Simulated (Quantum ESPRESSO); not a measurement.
Records of electronic-structure calculations.

```
! title: LiF (Griceite): from the cell to the phonon bands
! method: DFT LDA, scalar-relativistic, plane waves, PseudoDojo norm-conserving pseudopotentials
! program: Quantum ESPRESSO 7.5
! settings of one run: cutoff 92 Ry, 12×12×12 k-mesh, fixed occupations, response threshold 1.00e-18, field response on, 4×4×4 q-mesh
! notes: These are harmonic frequencies at zero temperature: anharmonic shifts and linewidths and thermal expansion are left out.
! space group after relaxation: Fm-3m
! volume per atom: 7.44 Å³
! gap on the k-mesh: 9.75 eV
! highest optical zone-centre mode (no LO-TO term): 342.9 cm⁻¹
! highest mode moved by the LO-TO term: 671.9 cm⁻¹
! mean high-frequency dielectric constant: 2.11
! largest Born charge in size (third of the trace): 1.04 e
! mean static dielectric constant: 8.12
! q mesh: 4×4×4
! lowest mode on the q mesh (acoustic ones at the zone centre apart): 154.9 cm⁻¹
! zero-point energy per atom: 64.9 meV
! heat capacity at 300 K: 19.7 J/(mol atoms K)
! vibrational entropy at 300 K: 16.4 J/(mol atoms K)
! imaginary modes on the q mesh: none
CELL_PARAMETERS angstrom
-1.95246 0.00000 1.95246
0.00000 1.95246 1.95246
-1.95246 1.95246 0.00000
ATOMIC_POSITIONS crystal
Li 0.00000 0.00000 0.00000
F 0.50000 0.50000 0.50000
```

Measured cost of this study's runs, whether or not they are used above (LDA, LiF, 2 atoms), on shared hosts:

| program | run | k-mesh | cutoff | q-mesh | hardware | runs | wall time |
| --- | --- | --- | --- | --- | --- | --- | --- |
| Quantum ESPRESSO's pw.x | SCF | 8×8×8 | 92 Ry | – | 4 MPI ranks of Arm Neoverse V2 | 1 | 2 s |
| Quantum ESPRESSO's pw.x | cell relaxation | 10×10×10 | 110 Ry | – | 4 MPI ranks of Arm Neoverse V2 | 1 | 12 s |
| Quantum ESPRESSO's pw.x | SCF | 12×12×12 | 92 Ry | – | 4 MPI ranks of Arm Neoverse V2 | 3 | 2.4 to 3.8 s each |
| Quantum ESPRESSO's ph.x | phonons by linear response | 12×12×12 | 92 Ry | 4×4×4 | 4 MPI ranks of Arm Neoverse V2 | 1 | 13 min |
| Quantum ESPRESSO's q2r.x | real-space force constants | 12×12×12 | 92 Ry | 4×4×4 | 1 thread of Arm Neoverse V2 | 1 | 0.49 s |
| Quantum ESPRESSO's matdyn.x | phonon dispersion | 12×12×12 | 92 Ry | 4×4×4 | 1 thread of Arm Neoverse V2 | 2 | 0.49 to 0.5 s each |
| Quantum ESPRESSO's matdyn.x | phonon density of states | 12×12×12 | 92 Ry | 4×4×4 | 1 thread of Arm Neoverse V2 | 1 | 9.8 s |
| Quantum ESPRESSO's dynmat.x | zone-centre modes, IR and Raman | 12×12×12 | 92 Ry | – | 1 thread of Arm Neoverse V2 | 3 | 0.47 s each |
| Quantum ESPRESSO's dynmat.x | zone-centre modes, IR and Raman (altered settings) | 12×12×12 | 92 Ry | – | 1 thread of Arm Neoverse V2 | 1 | 0.49 s |
| Quantum ESPRESSO's ph.x | phonons by linear response | 12×12×12 | 92 Ry | – | 4 MPI ranks of Arm Neoverse V2 | 2 | 25 to 50 s each |

Each time is that of one step. Some steps read the files of earlier runs, which need not all be listed here.

[Host names and launcher messages were left out of these logs when they were recorded.]

[Logs are printed without paths, hosts, clocks, repeated set-up lines and the standing remarks that a program may print on its own settings, such as how far it seeks lower states.]

[Hosts, paths, dates, database ids (printed as entryN), source tags and the programs' standing remarks are cut or masked in the printed files.]
